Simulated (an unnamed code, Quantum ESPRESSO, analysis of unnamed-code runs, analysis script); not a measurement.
Records of electronic-structure calculations. Some values are withheld and marked by numbers in brackets.

**Where V_N (site 1) puts its levels in Be3N2 (P6_3/mmc) (Quantum ESPRESSO)**

The cell holds 119 atoms: 72 Be and 47 N. Cell: a = 9.834 Å, b = 9.834 Å, c = 9.713 Å, α = 90.0°, β = 90.0°, γ = 120.0°. It derives from Be3N2 (space group P6_3/mmc). Nearest the centre at fractional (0.500, 0.500, 0.500): Be94 at 1.85 Å, Be95 at 1.85 Å, Be42 at 1.85 Å, Be70 at 1.85 Å, Be101 at 1.91 Å, Be6 at 1.92 Å, Be106 at 2.32 Å, Be103 at 2.33 Å.

* method: Quantum ESPRESSO plane-wave DFT, PBEsol, GBRV 1.5 PBEsol potentials; relaxation of all atoms of a defect supercell (and 2 further levels or steps)
* program: Quantum ESPRESSO 7.5 and analysis script
* settings of one run: k points one point (1/4, 1/4, 1/4), cutoff 544.228 eV, 266 bands, potential files N: n_pbesol_v1.2.uspp.F.UPF, Be: be_pbesol_v1.4.uspp.F.UPF, valence N: 5.0, Be: 4.0 e, potential kinds N: us, Be: us, pp set GBRV 1.5 PBEsol, ecut scale 0.9, cell from relaxed with Quantum ESPRESSO at this level in an earlier run
* cost: 4 runs, 14 min in all on 4 MPI ranks of Intel Xeon Platinum 8559C (Emerald Rapids), shared host (the runs of this entry)
* notes: The program’s warnings: SCF correction compared to forces is large and the system is metallic, specify occupations. Of the steps between neighbouring charges, (+1/0) (3.30 eV) lies outside the gap. Where such a step puts a carrier into a host band, it costs more at these k-points than at the band edge (no band-filling term is applied), and its value means little; where the carrier stays bound, the too small gap or a large relaxation puts the step outside. What this leaves open: one k-point off the zone centre stands for the whole zone; the host was not tested for a distortion of lower energy; PBEsol makes the gap too small and tends to spread out bound carriers.
* gap of the host: 3.24 eV
* level (plus 3/plus 1): [1]
* formation energy at charge plus 3, Fermi level at the valence top, the exchanged atoms from their elements: 1.60 eV
* formation energy at charge plus 2, Fermi level at the valence top, the exchanged atoms from their elements: 2.27 eV
* formation energy at charge plus 1, Fermi level at the valence top, the exchanged atoms from their elements: 2.75 eV

Fill in the bracketed values.

[1] level (plus 3/plus 1) (Be72N47 (V_N1)): 0.57 eV above the valence top. With Quantum ESPRESSO, V_N (site 1) has (+3/+1) at 0.57 eV above the valence top, in a gap of 3.24 eV (charges 0 to +3 were run).

[Hosts, paths, dates, database ids (printed as entryN), source tags and the programs' standing remarks are cut or masked in the printed files.]
